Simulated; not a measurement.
**Charge state +2 of V_S in K2S (Fm-3m)**

Wanted: the geometry of V_S at charge +2 in K2S (Fm-3m), and the states that it brings. We take a cell of 48 host atoms with 1 S taken out.

Main program and level: unnamed code; plane-wave PAW DFT, PBE; relaxation of all atoms of a supercell at fixed charge in a uniform background; PAW set soft_1.

### Step 1. Set-up

The cell holds 47 atoms: 32 K and 15 S. Its edges and angles: a = 12.925 Å, b = 12.925 Å, c = 12.925 Å, α = 109.5°, β = 109.5°, γ = 109.5°. It derives from K2S (space group Fm-3m). Nearest the centre at fractional (0.500, 0.250, 0.250): K26 at 3.23 Å, K25 at 3.23 Å, K5 at 3.23 Å, K10 at 3.23 Å, K11 at 3.23 Å, K22 at 3.23 Å, K31 at 3.23 Å, K14 at 3.23 Å. The cell carries charge +2.

Known beforehand: the electronic dielectric constant, 3.15, and the static one, 6.75, computed on the host (DFPT, PBEsol).

The cell's shortest repeat is 12.9 Å.

### Step 2. Relaxing the atoms, PBE

Each atom starts 0.05 Å or so off its site in a random direction: a symmetric start keeps its symmetry, and would miss off-centre moves and Jahn–Teller distortions. Forces are taken at the zone centre alone. The cell holds 2 electrons fewer than the neutral one, with a uniform background that keeps it neutral on the whole.

Input file qp2.relax/input.yaml:

```yaml
crystal:
  lattice:
    - [-7.46228485, 7.46228485, 7.46228485]
    - [7.46228485, -7.46228485, 7.46228485]
    - [7.46228485, 7.46228485, -7.46228485]
  atoms:
    - { symbol: K, position: [0.0, 0.0, 0.25] }
    - { symbol: K, position: [0.0, 0.25, 0.0] }
    - { symbol: K, position: [0.0, 0.5, 0.75] }
    - { symbol: K, position: [0.0, 0.75, 0.5] }
    - { symbol: K, position: [0.25, 0.0, 0.0] }
    - { symbol: K, position: [0.25, 0.25, 0.75] }
    - { symbol: K, position: [0.25, 0.5, 0.5] }
    - { symbol: K, position: [0.25, 0.75, 0.25] }
    - { symbol: K, position: [0.5, 0.0, 0.75] }
    - { symbol: K, position: [0.5, 0.25, 0.5] }
    - { symbol: K, position: [0.5, 0.5, 0.25] }
    - { symbol: K, position: [0.5, 0.75, 0.0] }
    - { symbol: K, position: [0.75, 0.0, 0.5] }
    - { symbol: K, position: [0.75, 0.25, 0.25] }
    - { symbol: K, position: [0.75, 0.5, 0.0] }
    - { symbol: K, position: [0.75, 0.75, 0.75] }
    - { symbol: K, position: [0.0, 0.0, 0.75] }
    - { symbol: K, position: [0.0, 0.25, 0.5] }
    - { symbol: K, position: [0.0, 0.5, 0.25] }
    - { symbol: K, position: [0.0, 0.75, 0.0] }
    - { symbol: K, position: [0.25, 0.0, 0.5] }
    - { symbol: K, position: [0.25, 0.25, 0.25] }
    - { symbol: K, position: [0.25, 0.5, 0.0] }
    - { symbol: K, position: [0.25, 0.75, 0.75] }
    - { symbol: K, position: [0.5, 0.0, 0.25] }
    - { symbol: K, position: [0.5, 0.25, 0.0] }
    - { symbol: K, position: [0.5, 0.5, 0.75] }
    - { symbol: K, position: [0.5, 0.75, 0.5] }
    - { symbol: K, position: [0.75, 0.0, 0.0] }
    - { symbol: K, position: [0.75, 0.25, 0.75] }
    - { symbol: K, position: [0.75, 0.5, 0.5] }
    - { symbol: K, position: [0.75, 0.75, 0.25] }
    - { symbol: S, position: [0.0, 0.0, 0.0] }
    - { symbol: S, position: [0.0, 0.25, 0.75] }
    - { symbol: S, position: [0.0, 0.5, 0.5] }
    - { symbol: S, position: [0.0, 0.75, 0.25] }
    - { symbol: S, position: [0.25, 0.0, 0.75] }
    - { symbol: S, position: [0.25, 0.25, 0.5] }
    - { symbol: S, position: [0.25, 0.5, 0.25] }
    - { symbol: S, position: [0.25, 0.75, 0.0] }
    - { symbol: S, position: [0.5, 0.0, 0.5] }
    - { symbol: S, position: [0.5, 0.25, 0.25] }
    - { symbol: S, position: [0.5, 0.5, 0.0] }
    - { symbol: S, position: [0.5, 0.75, 0.75] }
    - { symbol: S, position: [0.75, 0.0, 0.25] }
    - { symbol: S, position: [0.75, 0.25, 0.0] }
    - { symbol: S, position: [0.75, 0.5, 0.75] }
    - { symbol: S, position: [0.75, 0.75, 0.5] }
  supercell: [1, 1, 1]
  defects: [{ vacancy: 41 }]
total_charge: 2
basis:
  ecutwfc: 420
  xc_grid: 2
hamiltonian:
  xc: pbe
  pseudopotentials: { kind: paw, paw: { folder: soft_1 } }
kpoints:
  mp_grid: { grid: [1, 1, 1] }
scf:
  occupations: { method: fixed }
  max_iter: 100
output:
  forces: true
  charged_corrections:
    epsilon: 3.15
    static_epsilon: 6.75
    defect_position: [0.5, 0.25, 0.25]
relax:
  f_tol: 0.02
  max_steps: 60
  random_displacement: { amplitude: 0.05, seed: 7254 }
checkpoint:
  write: "../qp2.relax.run"
  compress: false
  write_wavefunctions: true
  write_every: 100000
```

Command:

```bash
dft run input.yaml --threads 4 --pin off --max-ram 17899MiB --backend cpu --events-out ev --progress --plain --runs-dir out
```

Numbers of over 12 decimals in the logs are rounded to 6 here.

The log of the run:

```text
[... repeated set-up lines and file paths are left out, and long positions are rounded to six places ...]
Engine: dft, aarch64-unknown-linux-gnu
Pseudopotentials: kind: paw
Pseudopotential: K, paw, valence charge 9, recommended cutoff 420 eV (normal), soft_1/K.paw
Pseudopotential: S, paw, valence charge 6, recommended cutoff 420 eV (normal), soft_1/S.paw
Functional definition: PBE
  parameter kappa = 0.804
  parameter beta = 0.066725
  exchange = pbe_x(kappa = kappa, mu = beta*pi^2/3)
  correlation = pbe_c(beta = beta)
Crystal: 47 atoms, lattice volume = 1662.170 Å³
Basis set: ecut = 420 eV, 32421 PW (Γ), exchange–correlation on 180×180×180 points (8 copies of the dense FFT grid, shifted against one another)
Bands: 235, of which v1, the nominal top of the filled ones, is band 188 counted from 1 (187 counted from 0)
Symmetry: 1 space group operations
k-points: 1
Non-local potential: K, projectors of the file, l = 0: 3, l = 1: 2, l = 2: 2
Non-local potential: S, projectors of the file, l = 0: 2, l = 1: 2, l = 2: 1
PAW form: soft (Blöchl's): semilocal exchange-correlation on the pseudo side does not see the compensation charge
PAW one-centre angular grid: K, 110 points (default); XC on 64 Gauss nodes
PAW one-centre angular grid: S, 110 points (default); XC on 64 Gauss nodes
Initial density: superposition of atomic densities (chi_scale 0.1, normalization cell, long waves kept (reshape's long-wave potential 0.25 eV rms))
Initial wavefunctions: pseudopotential atomic-orbital guess
Functional: x = pbe(κ = 0.804, μ = 0.219515), c = pbe(β = 0.066725)
SCF iter   1: F=—  HF=-62798.933678 eV  |F-HF|=—  |Δ(HF+E_count)|=         —  Δρ=2.40e-2  dr2=1.50e1  ethr=3.10e-3  ⟨swp⟩=5.0  Hψ=659  notcnv=0  defer=42
preconditioner: auto → Resta (q_TF=auto, 2.130 Å⁻¹)  ε∞=2.3  [insulator: Δε(μ)=1.143 eV  Ē_g=14.270 eV  n_scr=248 (ndim 8)  ℏωp=16.1 eV  f_vac=0.000  ε∞_Penn≈2.3]
SCF iter   2: F=—  HF=-62794.834144 eV  |F-HF|=—  |Δ(HF+E_count)|=    4.10e0  Δρ=1.05e-2  dr2=3.89e0  ethr=3.10e-3  ⟨swp⟩=3.0  Hψ=386  notcnv=0  defer=42
SCF iter   3: F=—  HF=-62794.437654 eV  |F-HF|=—  |Δ(HF+E_count)|=   3.96e-1  Δρ=2.62e-3  dr2=2.32e-1  ethr=1.04e-3  ⟨swp⟩=4.0  Hψ=364  notcnv=0  defer=43
SCF iter   4: F=—  HF=-62794.619612 eV  |F-HF|=—  |Δ(HF+E_count)|=   1.82e-1  Δρ=9.41e-4  dr2=4.85e-2  ethr=6.16e-5  ⟨swp⟩=3.0  Hψ=247  notcnv=0  defer=45
SCF iter   5: F=—  HF=-62794.631878 eV  |F-HF|=—  |Δ(HF+E_count)|=   1.23e-2  Δρ=3.96e-4  dr2=4.99e-3  ethr=1.29e-5  ⟨swp⟩=4.0  Hψ=257  notcnv=0  defer=45
SCF iter   6: F=—  HF=-62794.642818 eV  |F-HF|=—  |Δ(HF+E_count)|=   1.09e-2  Δρ=1.30e-4  dr2=6.14e-4  ethr=1.33e-6  ⟨swp⟩=3.0  Hψ=394  notcnv=0  defer=45
SCF iter   7: F=—  HF=-62794.644092 eV  |F-HF|=—  |Δ(HF+E_count)|=   1.27e-3  Δρ=5.64e-5  dr2=1.12e-4  ethr=1.63e-7  ⟨swp⟩=3.0  Hψ=406  notcnv=0  defer=45
SCF iter   8: F=—  HF=-62794.644269 eV  |F-HF|=—  |Δ(HF+E_count)|=   1.76e-4  Δρ=1.70e-5  dr2=8.47e-6  ethr=2.97e-8  ⟨swp⟩=2.0  Hψ=256  notcnv=0  defer=45
SCF iter   9: F=-62794.644316 eV  HF=-62794.644310 eV  |F-HF|=5.85e-6  |Δ(HF+E_count)|=   4.16e-5  Δρ=7.12e-6  dr2=1.36e-6  ethr=2.25e-9  ⟨swp⟩=5.0  Hψ=633  notcnv=0
SCF 1 converged in 9 iterations: F = -62794.644316 eV  dr2 = 1.36e-6
  greatest PAW one-centre occupation: 0.988 electrons in one spin orbital (limit 2), on the K atom at site 4 (counted from 0), in its partial waves of l = 0
relax step   1: F+E_penalty+E_count = -62794.64431617 eV  Δ(F+E_penalty+E_count) = +0.000e0 eV  max|allowed force component| = 4.459e-1 eV/Å  Δτ_max = 0.0000 Å  (9 SCF iters, dr2 threshold 1.00e-5 eV, accepted)
[... the SCF cycles and remarks between the steps are left out from here to the last step ...]
relax step   2: F+E_penalty+E_count = -62795.64995468 eV  Δ(F+E_penalty+E_count) = -1.006e0 eV  max|allowed force component| = 2.179e-1 eV/Å  Δτ_max = 0.1950 Å  (7 SCF iters, dr2 threshold 1.24e-5 eV, accepted)
relax step   3: F+E_penalty+E_count = -62795.92949880 eV  Δ(F+E_penalty+E_count) = -2.795e-1 eV  max|allowed force component| = 4.670e-2 eV/Å  Δτ_max = 0.2000 Å  (6 SCF iters, dr2 threshold 2.97e-6 eV, accepted)
SCF iter   1: F=—  HF=-62795.961255 eV  |F-HF|=—  |Δ(HF+E_count)|=         —  Δρ=1.37e-3  dr2=4.96e-2  ethr=1.61e-4  ⟨swp⟩=6.0  Hψ=528  notcnv=0  defer=45
SCF iter   2: F=—  HF=-62795.945844 eV  |F-HF|=—  |Δ(HF+E_count)|=   1.54e-2  Δρ=4.67e-4  dr2=4.68e-3  ethr=1.32e-5  ⟨swp⟩=2.0  Hψ=409  notcnv=0  defer=45
SCF iter   3: F=—  HF=-62795.944927 eV  |F-HF|=—  |Δ(HF+E_count)|=   9.17e-4  Δρ=1.55e-4  dr2=3.39e-4  ethr=1.25e-6  ⟨swp⟩=2.0  Hψ=354  notcnv=0  defer=45
SCF iter   4: F=—  HF=-62795.945138 eV  |F-HF|=—  |Δ(HF+E_count)|=   2.11e-4  Δρ=3.31e-5  dr2=3.76e-5  ethr=9.03e-8  ⟨swp⟩=2.0  Hψ=354  notcnv=0  defer=45
SCF iter   5: F=—  HF=-62795.946857 eV  |F-HF|=—  |Δ(HF+E_count)|=   1.72e-3  Δρ=1.04e-5  dr2=7.25e-6  ethr=1.00e-8  ⟨swp⟩=2.0  Hψ=354  notcnv=0  defer=42
SCF iter   6: F=—  HF=-62795.946897 eV  |F-HF|=—  |Δ(HF+E_count)|=   3.99e-5  Δρ=5.87e-6  dr2=1.86e-6  ethr=1.93e-9  ⟨swp⟩=3.0  Hψ=355  notcnv=0  defer=44
SCF iter   7: F=—  HF=-62795.946903 eV  |F-HF|=—  |Δ(HF+E_count)|=   5.46e-6  Δρ=2.03e-6  dr2=1.41e-7  ethr=4.96e-10  ⟨swp⟩=3.0  Hψ=355  notcnv=0  defer=45
SCF iter   8: F=-62795.946903 eV  HF=-62795.946903 eV  |F-HF|=1.67e-8  |Δ(HF+E_count)|=   5.09e-7  Δρ=8.81e-7  dr2=1.75e-8  ethr=2.66e-11  ⟨swp⟩=5.0  Hψ=669  notcnv=0
SCF 4 converged in 8 iterations: F = -62795.946903 eV  dr2 = 1.75e-8
relax step   4: F+E_penalty+E_count = -62795.94690338 eV  Δ(F+E_penalty+E_count) = -1.740e-2 eV  max|allowed force component| = 2.878e-3 eV/Å  Δτ_max = 0.0622 Å  (8 SCF iters, accepted)
NSCF: frozen V_eff on 1 k-points
the search or the solves at the SCF's close seem to have found levels that the self-consistency loop had missed (the run counts 2). By its estimate they hold under 1e-12 electrons; where the run keeps them, the occupations were computed again with them
SCF converged after 8 iterations
Free energy (F): -62795.946903 eV
Harris-Foulkes:  -62795.946903 eV  (|F-HF|=1.67e-8)
Internal energy: -62795.946903 eV  (E = F + TS)
E sigma→0 (E₀):  -62795.946903 eV
Fermi energy:    2.539505 eV
--- Per-component energies (eV) ---
  E_band       = -3696.343629
  E_kinetic    = 9733.642797
  E_local      = -23273.500039  (includes V_loc(G=0)·N_el)
  E_nonlocal   = 920.547895
  E_hartree    = 8271.279867
  E_xc         = -5669.847823
  E_vxc        = -6536.141997  (∫ρ·V_xc dr)
  E_paw        = -34153.138082  (= ΣΔE_a)
  E_vpaw       = -1083.451623  (= ΣTr[D̂ρ^β])
  E_aug_tail   = -0.000141  (compensation charges beyond the density's cutoff)
  E_ewald      = -18624.931378
  E_smearing   = -0.000000  (= −TS)
  E_closure    = -0.000000  (closes the sum)
  E_deformation_potential = 19.510097  (in the stress; not in F)
  Σ components = -62795.946903   (vs F -62795.946903, Δ=0.00e0)
--- Forces (eV/Å), atoms counted from 1 ---
  atom   1  K     -0.00023400    -0.00060426     0.00131768
  atom   2  K      0.00049757     0.00071943     0.00019161
  [... 2 atoms left out ...]
  atom   5  K     -0.00247883    -0.00178958    -0.00159525
  [... 4 atoms left out ...]
  atom  10  K      0.00077778     0.00173042    -0.00150839
  atom  11  K      0.00071779    -0.00008966     0.00095933
  [... 2 atoms left out ...]
  atom  14  K     -0.00153804     0.00239485     0.00287819
  [... 7 atoms left out ...]
  atom  22  K      0.00206305    -0.00098256    -0.00125346
  [... 2 atoms left out ...]
  atom  25  K     -0.00057028     0.00184027    -0.00191602
  atom  26  K     -0.00139384    -0.00085347    -0.00010283
  [... 4 atoms left out ...]
  atom  31  K      0.00138090     0.00073964     0.00023825
  [... 10 atoms left out ...]
  atom  42  S      0.00014073    -0.00147268     0.00109484
  [... 2 atoms left out ...]
  atom  45  S     -0.00107847    -0.00054412     0.00139284
  [... 2 atoms left out ...]
  max |Σ_I F_I| component: 2.27e-5 eV/Å
--- Charged-cell corrections in eV (Makov–Payne, q = +2.000 e, ε = 6.750) ---
  F (periodic)     = -62795.946903  (uncorrected; the corrections below are reported, never added to it)
  E_corr1          = +1.040366  (monopole, q²α_M/2εL)
  F Makov-Payne    = -62794.906537  (F + E_corr1; no measured alignment; for a localised charge, not one spread in a band: unchecked)
  no potential alignment in this run, which stands beside a crystal: run the host's input off dft write-host-input, and read the two finished runs by dft place-levels (neither reads a slab, a wire or a sheet, whose cell leaves a vacuum)
--- Band table (eV) ---
  k-point 0: bands = ["-27.0748", "-27.0721", "-27.0713", "-27.0709", [... 227 left out ...] "8.3715", "8.3715", "8.3820", "8.3825"]
--- Relaxed structure (4 steps of the walk, 4 accepted, 0 SCFs on fresh bases) ---
  F+E_penalty+E_count = -62795.94690338 eV   max|allowed force component| = 2.878e-3 eV/Å
  atoms:
    - { symbol: K, position: [-0.002523, -0.005000, 0.250321] }
    - { symbol: K, position: [-0.002593, 0.249645, -0.004453] }
    [... 2 atoms left out ...]
    - { symbol: K, position: [0.218009, -0.032424, -0.031884] }
    [... 4 atoms left out ...]
    - { symbol: K, position: [0.500175, 0.249761, 0.532536] }
    - { symbol: K, position: [0.500132, 0.532130, 0.250207] }
    [... 2 atoms left out ...]
    - { symbol: K, position: [0.782239, 0.249613, 0.250203] }
    [... 7 atoms left out ...]
    - { symbol: K, position: [0.217766, 0.249663, 0.250212] }
    [... 2 atoms left out ...]
    - { symbol: K, position: [0.500159, -0.032718, 0.250210] }
    - { symbol: K, position: [0.500222, 0.249826, -0.032235] }
    [... 4 atoms left out ...]
    - { symbol: K, position: [0.782676, 0.532156, 0.532690] }
    [... 10 atoms left out ...]
    - { symbol: S, position: [0.500166, 0.499099, 0.000908] }
    [... 2 atoms left out ...]
    - { symbol: S, position: [0.749517, 0.249685, 0.000966] }
    [... 2 atoms left out ...]
```

It took 34 s on 4 threads of Arm Neoverse V1, shared host; peak memory 1.6 GiB.

Relaxation path:

```csv
step,energy less that of the first step (eV),largest force component (eV/Å)
1,0.0000,0.4459
2,-1.0056,0.2179
3,-1.2852,0.0467
4,-1.3026,0.0029
```

The atoms that moved most (Å, from the sites as typed, ahead of the random displacement, the mean shift of all atoms taken out):

```csv
atom,dx,dy,dz,length
K26,-0.242,-0.243,0.244,0.421
K31,0.241,0.242,0.243,0.420
K11,0.242,-0.243,0.242,0.419
K25,-0.242,0.242,-0.242,0.419
K22,0.241,-0.242,-0.242,0.418
K10,0.241,0.240,-0.240,0.417
K5,-0.240,-0.240,-0.240,0.415
K14,-0.241,0.240,0.239,0.415
```

The largest force component ends at 0.0029 eV/Å, within the tolerance of 0.02 eV/Å. The energy fell by 1.30 eV, counted from the randomly displaced start.

The atoms nearest to the centre after the run:

```csv
atom,distance (Å)
K11,3.645
K5,3.646
K22,3.647
K26,3.648
K14,3.649
K31,3.651
K10,3.652
K25,3.656
```

### Step 3. A series in cutoff

Input file qp2.e250/input.yaml:

```yaml
crystal:
  checkpoint: "../qp2.relax.run"
  host: checkpoint
total_charge: 2
basis:
  ecutwfc: 250
  xc_grid: 2
hamiltonian:
  xc: pbe
  pseudopotentials: { kind: paw, paw: { folder: soft_1 } }
kpoints:
  mp_grid: { grid: [1, 1, 1], shift: [0.25, 0.25, 0.25] }
scf:
  occupations: { method: fixed }
  max_iter: 100
output:
  forces: true
  charged_corrections:
    epsilon: 3.15
    static_epsilon: 6.75
    defect_position: [0.5, 0.25, 0.25]
  eigenvalues: true
checkpoint:
  write: "../qp2.e250.run"
  compress: false
  write_wavefunctions: false
  write_every: 100000
```

Single points on the same structure, on Arm Neoverse V1, shared host:

```csv
setting,threads,energy less the last (eV),largest force (eV/Å),SCF cycles,time,peak memory (GiB)
ecutwfc 250,4,5.6257,0.003,10,13 s,1.2
ecutwfc 300,4,0.6198,0.003,11,16 s,1.5
ecutwfc 350,4,0.0517,0.003,11,20 s,1.7
ecutwfc 420,4,0.0090,0.003,11,27 s,2.2
ecutwfc 500,4,0.0030,0.003,11,32 s,2.7
ecutwfc 600,4,0.0010,0.003,11,44 s,3.5
ecutwfc 750,4,0.0000,0.003,11,60 s,4.8
```

### Step 4. What came out

* charge: +2
* total moment: none, the run has no spin polarisation
* energy gained in the first finished relaxation of this state as set up: 1.30 eV, from the randomly displaced start
* largest displacement from the ideal sites: 0.42 Å
* atoms nearest to the centre: K 3.65, K 3.65, K 3.65, K 3.65, K 3.65, K 3.65, K 3.65, K 3.66 Å

In words: At charge +2 the cell relaxes by 1.30 eV from its start (a figure that depends in part on that start) in its first finished relaxation; after the last one (PBE) atoms stand up to 0.42 Å from the ideal sites. The energy fell by 1.303 eV from the randomly displaced start; against the sites as typed, K26 ends farthest off, by 0.42 Å, once the mean shift is taken out. The character of the states at the filling edge was not obtained, because no run with that analysis finished for this charge. What this leaves open: sampling at the zone centre alone can move energies of charged and open-shell states by tenths of an eV or more in cells of this size; PBE makes the gap too small and tends to spread out bound carriers.

[Logs are printed without paths, hosts, clocks, repeated set-up lines and the standing remarks that a program may print on its own settings, such as how far it seeks lower states.]

[Hosts, paths, dates, database ids (printed as entryN), source tags and the programs' standing remarks are cut or masked in the printed files.]

[A defect's name tells the site on which it was built; relaxed atoms can leave that site.]

[For some hosts the program warned that the k-mesh of the response run may be too coarse for force constants and the static dielectric constant; such warnings are not shown here.]
